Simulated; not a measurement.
# Where F_C puts its levels in the gap of CaC2 (C2/c)

Wanted: the transition levels of a substitutional impurity in CaC2 (C2/c), from a cell of 96 host atoms with 1 C taken out and 1 F put in.

Method: place-levels on LDA runs: charge-transition levels and formation energies with image-charge correction and potential alignment at the atomic sites.

## 1. The starting structure

The cell holds 96 atoms: 32 Ca, 63 C and 1 F. Cell: a = 12.844 Å, b = 10.272 Å, c = 14.411 Å, α = 99.7°, β = 105.6°, γ = 51.3°. It derives from CaC2 (space group C2/c). Nearest the centre at fractional (0.642, 0.430, 0.469): F62 at 0.00 Å, C90 at 1.25 Å, Ca4 at 2.51 Å, Ca51 at 2.57 Å, Ca50 at 2.68 Å, Ca78 at 2.78 Å, Ca77 at 3.03 Å, C44 at 3.24 Å.

The host's dielectric constants go in as inputs: principal values (3.92, 4.40, 4.47) for the electrons alone, principal values (8.51, 8.80, 9.54) with the ions, computed on the host (DFPT, LDA).

The cell's shortest repeat is 10.3 Å.

## 2. What was run first

A transition level is the Fermi level at which two charge states cost the same, so each charge needs its own total energy, at its own relaxed structure.

The atoms start from small random displacements. Forces are taken at the zone centre alone. The cell holds 1 electron more than the neutral one, with a uniform background that keeps it neutral on the whole.

One of the inputs; charge, spin and start change from state to state.

The input, qm1.relax_smeared/input.yaml:

```yaml
crystal:
  lattice:
    - [6.42145824, 0.0, 0.0948759]
    - [6.42145824, 8.01689808, 0.0948759]
    - [-2.03853787, 0.0, 6.91109613]
  atoms:
    - { symbol: Ca, position: [0.08359994, 0.91640006, 0.75] }
    - { symbol: Ca, position: [0.33359994, 0.16640006, 0.75] }
    - { symbol: Ca, position: [0.58359994, 0.41640006, 0.75] }
    - { symbol: Ca, position: [0.83359994, 0.66640006, 0.75] }
    - { symbol: Ca, position: [0.16640006, 0.33359994, 0.25] }
    - { symbol: Ca, position: [0.41640006, 0.58359994, 0.25] }
    - { symbol: Ca, position: [0.66640006, 0.83359994, 0.25] }
    - { symbol: Ca, position: [0.91640006, 0.08359994, 0.25] }
    - { symbol: C, position: [0.10607376, 0.68032536, 0.56119787] }
    - { symbol: C, position: [0.35607376, 0.93032536, 0.56119787] }
    - { symbol: C, position: [0.60607376, 0.18032536, 0.56119787] }
    - { symbol: C, position: [0.85607376, 0.43032536, 0.56119787] }
    - { symbol: C, position: [0.03327553, 0.18032536, 0.93880213] }
    - { symbol: C, position: [0.28327553, 0.43032536, 0.93880213] }
    - { symbol: C, position: [0.53327553, 0.68032536, 0.93880213] }
    - { symbol: C, position: [0.78327553, 0.93032536, 0.93880213] }
    - { symbol: C, position: [0.21672447, 0.06967464, 0.06119787] }
    - { symbol: C, position: [0.46672447, 0.31967464, 0.06119787] }
    - { symbol: C, position: [0.71672447, 0.56967464, 0.06119787] }
    - { symbol: C, position: [0.96672447, 0.81967464, 0.06119787] }
    - { symbol: C, position: [0.14392624, 0.56967464, 0.43880213] }
    - { symbol: C, position: [0.39392624, 0.81967464, 0.43880213] }
    - { symbol: C, position: [0.64392624, 0.06967464, 0.43880213] }
    - { symbol: C, position: [0.89392624, 0.31967464, 0.43880213] }
  supercell: [2, 1, 2]
  defects: [{ substitution: { at: 61, symbol: F } }]
total_charge: -1
basis:
  ecutwfc: 420
  xc_grid: 2
hamiltonian:
  xc: lda
kpoints:
  mp_grid: { grid: [1, 1, 1] }
scf:
  occupations: { method: fermi_dirac, width: 0.01 }
  max_iter: 80
output:
  forces: true
  charged_corrections:
    epsilon: [[3.98, 0.0, 0.16], [0.0, 4.47, 0.0], [0.16, 0.0, 4.34]]
    static_epsilon: [[8.94, 0.0, -0.29], [0.0, 8.51, 0.0], [-0.29, 0.0, 9.4]]
relax:
  f_tol: 0.02
  max_steps: 80
  random_displacement: { seed: 6404 }
checkpoint:
  write: "../qm1.relax_smeared.run"
  compress: false
  write_wavefunctions: true
  write_every: 100000
```

Run with:

```console
> dft run input.yaml --threads 4 --pin off --max-ram 6594MiB --backend cpu --events-out ev --progress --plain --runs-dir out
```

The run of this state that the levels use, under LDA:

The input, qm1.point/input.yaml:

```yaml
crystal:
  checkpoint: "../qm1.relax_smeared.run"
  host: checkpoint
total_charge: -1
basis:
  ecutwfc: 420
  xc_grid: 2
hamiltonian:
  xc: lda
kpoints:
  mp_grid: { grid: [1, 1, 1] }
scf:
  occupations: { method: fermi_dirac, width: 0.01 }
  max_iter: 80
output:
  forces: true
  eigenvalues: true
  charged_corrections:
    epsilon: [[3.98, 0.0, 0.16], [0.0, 4.47, 0.0], [0.16, 0.0, 4.34]]
    static_epsilon: [[8.94, 0.0, -0.29], [0.0, 8.51, 0.0], [-0.29, 0.0, 9.4]]
    defect_position: [0.645035, 0.429742, 0.469942]
  eigenstates: { localisation: true }
  populations: true
  band_densities: [{ bands: [v1, v1] }, { bands: [c1, c1] }]
  write_density: true
  write_potential: true
  volumetric_format: npy
checkpoint:
  write: "../qm1.point.run"
  compress: false
  write_wavefunctions: false
  write_every: 100000
```

Relaxations under LDA at the zone centre alone; times on 4 threads of Arm Neoverse N1, shared host:

```
charge  moment (μB)  occupations        outcome  steps  largest displacement against the far atoms (Å)     time
    −1            0        fixed  not converged      -                                               -  1.8 min
    −1            0  fermi-dirac      converged     10                                            0.39  3.5 min
     0            1        fixed      converged      7                                            0.35  5.9 min
    +1            0        fixed  not converged      -                                               -     93 s
    +1            0  fermi-dirac      converged      8                                            0.34  3.3 min
```

Single points under LDA at the zone centre alone; times on 4 threads of Arm Neoverse N1, shared host:

```
charge  moment (μB)  occupations    outcome     time
    −1            0  fermi-dirac  converged     39 s
     0            1  fermi-dirac  converged  2.1 min
    +1            0  fermi-dirac  converged     46 s
```

Distances (Å) from F62 to the nearest atoms after relaxation with LDA:

```
charge  moment (μB)      1.       2.       3.       4.       5.      6.
    −1            0  C 1.54  Ca 2.29  Ca 2.34  Ca 2.66  Ca 2.96  C 3.04
     0            1  C 1.45  Ca 2.39  Ca 2.48  Ca 2.71  Ca 2.96  C 3.13
    +1            0  C 1.39  Ca 2.44  Ca 2.58  Ca 2.74  Ca 3.00  C 3.15
```

## 3. Levels against the band edges, LDA

A charged cell interacts with its images and the background, and its potential has another zero than the host's. place-levels removes the first by a point-charge model, screened by the static dielectric constant since the ions have relaxed around the charge, and the second by comparing potentials at atoms far from the defect.

The host is a run of the defect-free crystal in the same cutoffs, grids and k-points, so that basis and sampling errors cancel in part in the differences. The host is run in a cell of 24 atoms on a matching mesh. Its band edges are searched through the zone by a band path, so the gap is smaller than, or equal to, that on the mesh. Chemical potentials are energies per atom of C (diamond) and F (F2 molecule), run with the same functional and cutoff. Carbon is taken as diamond, which semilocal functionals can put about 0.1 eV an atom over graphite.

The input, levels.point.yaml:

```yaml
host:
  run: host.point.run
states: [qm1.point.run, q0_M1.point.run, qp1.point.run]
geometry_from:
  qm1.point.run: qm1.relax_smeared.run
  q0_M1.point.run: q0_M1.relax.run
  qp1.point.run: qp1.relax_smeared.run
  host.point.run: host.relax.run
chemical_potentials:
  C:
    energy: -242.992617
    dataset: <sha256 of the dataset>
  F:
    energy: -790.693682
    dataset: <sha256 of the dataset>
```

Run with:

```console
> dft place-levels levels.point.yaml -- --threads 4 --pin off --max-ram 6594MiB
```

Numbers of over 12 decimals in the logs are rounded to 6 here.

The program printed:

```text
[... repeated set-up lines and file paths are left out, and long positions are rounded to six places ...]
(+1/0) 0.524 eV above the valence edge, 1.087 eV under the conduction edge
(0/-1) 1.750 eV above the valence edge (+1.811 eV without the band-filling correction), in the conduction band
formation energy of charge +1: -1.904 eV with the Fermi level at the valence edge
formation energy of charge 0: -1.380 eV with the Fermi level at the valence edge
formation energy of charge -1: +0.370 eV with the Fermi level at the valence edge
  edges by lda, gap 1.611 eV; the host is sampled to repeats of 10.27 Å
  the defect's cells are sampled to repeats of 10.27 Å, like sampling
  charge +1: -72821.8211 eV with its correction of +0.189 eV, at epsilon [[8.94, 0, -0.29], [0, 8.51, 0], [-0.29, 0, 9.4]], aligned at sites: -0.0091 eV, mean over 58 atomic sites at or beyond 5.14 Å from the host's site at [0.6416, 0.4303, 0.4694] by the [...]
  states[2] (qp1.point.run): levels filled in part (TS 0.025 eV): its energy is of no whole electron's
  charge 0: +0.000 eV for its dipole among its images, +0.003 omitted
  charge -1: -72809.8455 eV with its correction of +0.131 eV, at epsilon [[8.94, 0, -0.29], [0, 8.51, 0], [-0.29, 0, 9.4]], aligned at sites: +0.0677 eV, mean over 58 atomic sites at or beyond 5.14 Å from the host's site at [0.6416, 0.4303, 0.4694] by the [...]
  of states[2] (qp1.point.run): how wide its charge is, is not read beside other atoms or cores, and a band state would take no correction. [...]
  of states[1] (q0_M1.point.run): its only k-point is the zone centre, where a defect's energies can be off by tenths of an eV or more: see "From the zone centre to a mesh" in the quickstart; [...]
  of states[0] (qm1.point.run): how wide its charge is, is not read beside other atoms or cores, and a band state would take no correction. [...]
```

Run time: 0.38 s. Hardware: 4 threads of Arm Neoverse N1, shared host.

Levels between the charges placed, in eV above the valence top:

```
     gap (eV)  (+1/0)  (0/−1)
LDA      1.61    0.52    1.75
```

Corrections by state:

```
charge  moment (μB)  image terms and alignment (eV)  band filling (eV)                               ε used  over the lowest of its charge, as the program ranks them, band filling apart (eV)
    +1          0.0                           0.189                  -  principal values (8.51, 8.80, 9.54)                                                                              0.000
     0          1.0                           0.000                  -                                    -                                                                              0.000
    −1          0.0                           0.131             -0.061  principal values (8.51, 8.80, 9.54)                                                                              0.000
```

From the program's caveats on the states, each cut to its opening words:

- charge +1, −1: how wide its charge is, is not read beside other atoms or cores, and a band state would take no correction
- charge +1, 0 (1 μB), −1: its only k-point is the zone centre, where a defect's energies can be off by tenths of an eV or more
- charge 0 (1 μB): its displacements don't fall off away from the defect: farther atoms stand 0.016 Å off the host's places
- charge 0 (1 μB): it set out from the moments of a save, which an earlier run chose
- charge −1: a band-filling correction moves a carrier to the host's band edge, which changes its energy by -0.061 eV
- charge −1: its displacements don't fall off away from the defect: farther atoms stand 0.025 Å off the host's places

Chemical potentials of the elements' reference phases, run alike. Formation energies (elemental references), with the Fermi level at the valence top and at the conduction bottom (gap 1.61 eV):

```
charge  at valence top (eV)  at conduction bottom (eV)  correction included (eV)
    +1                -1.90                      -0.29                      0.19
     0                -1.38                      -1.38                      0.00
    −1                 0.37                      -1.24                      0.07
```

(Fermi level (eV), lowest formation energy (eV)): (0.00, -1.90), (0.15, -1.76), (0.29, -1.61), (0.44, -1.47), (0.59, -1.38), (0.73, -1.38), (0.88, -1.38), (1.03, -1.38), (1.17, -1.38), (1.32, -1.38), (1.46, -1.38), (1.61, -1.38)

Transition levels lie at 0.52 eV (+1/0) above the valence top. The formation energy is negative across the gap (elemental references), so the host is not stable against this defect under these conditions.

## 4. Summary of results

| Item | Value |
| --- | --- |
| gap of the host | 1.61 eV (LDA) |
| level (plus 1/0) | 0.52 eV above the valence top |
| level (0/minus 1) | 1.75 eV above the valence top, past the conduction bottom (1.81 eV above the valence top without the band-filling term) |
| lowest of the charges placed, just above the valence top (0.02 eV) | +1 |
| lowest of the charges placed, just below the conduction bottom (0.02 eV) | 0 |
| lowest formation energy at mid-gap of the charges run, elemental references | -1.38 eV |

What this shows: Of the charges placed (−1, 0 and +1), the lowest changes at 0.52 eV (+1/0) above the valence top, in a gap of 1.61 eV. Charges above +1 were not placed, so these runs say nothing of levels that involve them. States placed: +1 at 0 μB; 0 at 1 μB; −1 at 0 μB. Other spin states or structures, where not listed, weren't placed. The program finds carriers beyond a band edge of the host and adds a band-filling term at charge −1 (-0.06 eV); steps to such a charge show no bound level, and a defect level inside a band would be read the same way. F is taken at its element; compounds, which aren't counted here, bound the chemical potentials and would shift these formation energies. The lowest formation energy (elemental references) is negative across the gap, so the defect would form by itself: these chemical potentials lie beyond what competing compounds allow, or the host is unstable against it. Charge −1 and +1 ran without spin polarisation alone, with filled and empty levels under 1 eV apart; a triplet, if lower, would move its levels. Limits: sampling at the zone centre alone can move energies of charged and open-shell states by tenths of an eV or more in cells of this size; LDA makes the gap too small and tends to spread out bound carriers; where a gas molecule sets a chemical potential or the host's formation energy, its binding is uncorrected.

[Logs are printed without paths, hosts, clocks, repeated set-up lines and the standing remarks that a program may print on its own settings, such as how far it seeks lower states.]

[Hosts, paths, dates, database ids (printed as entryN), source tags and the programs' standing remarks are cut or masked in the printed files.]

[Where a table of states has a column of steps, it counts the stored structures, which are thinned; the runs took as many ionic steps or more.]

[A defect's name tells the site on which it was built; relaxed atoms can leave that site.]

[For some hosts the program warned that the k-mesh of the response run may be too coarse for force constants and the static dielectric constant; such warnings are not shown here.]
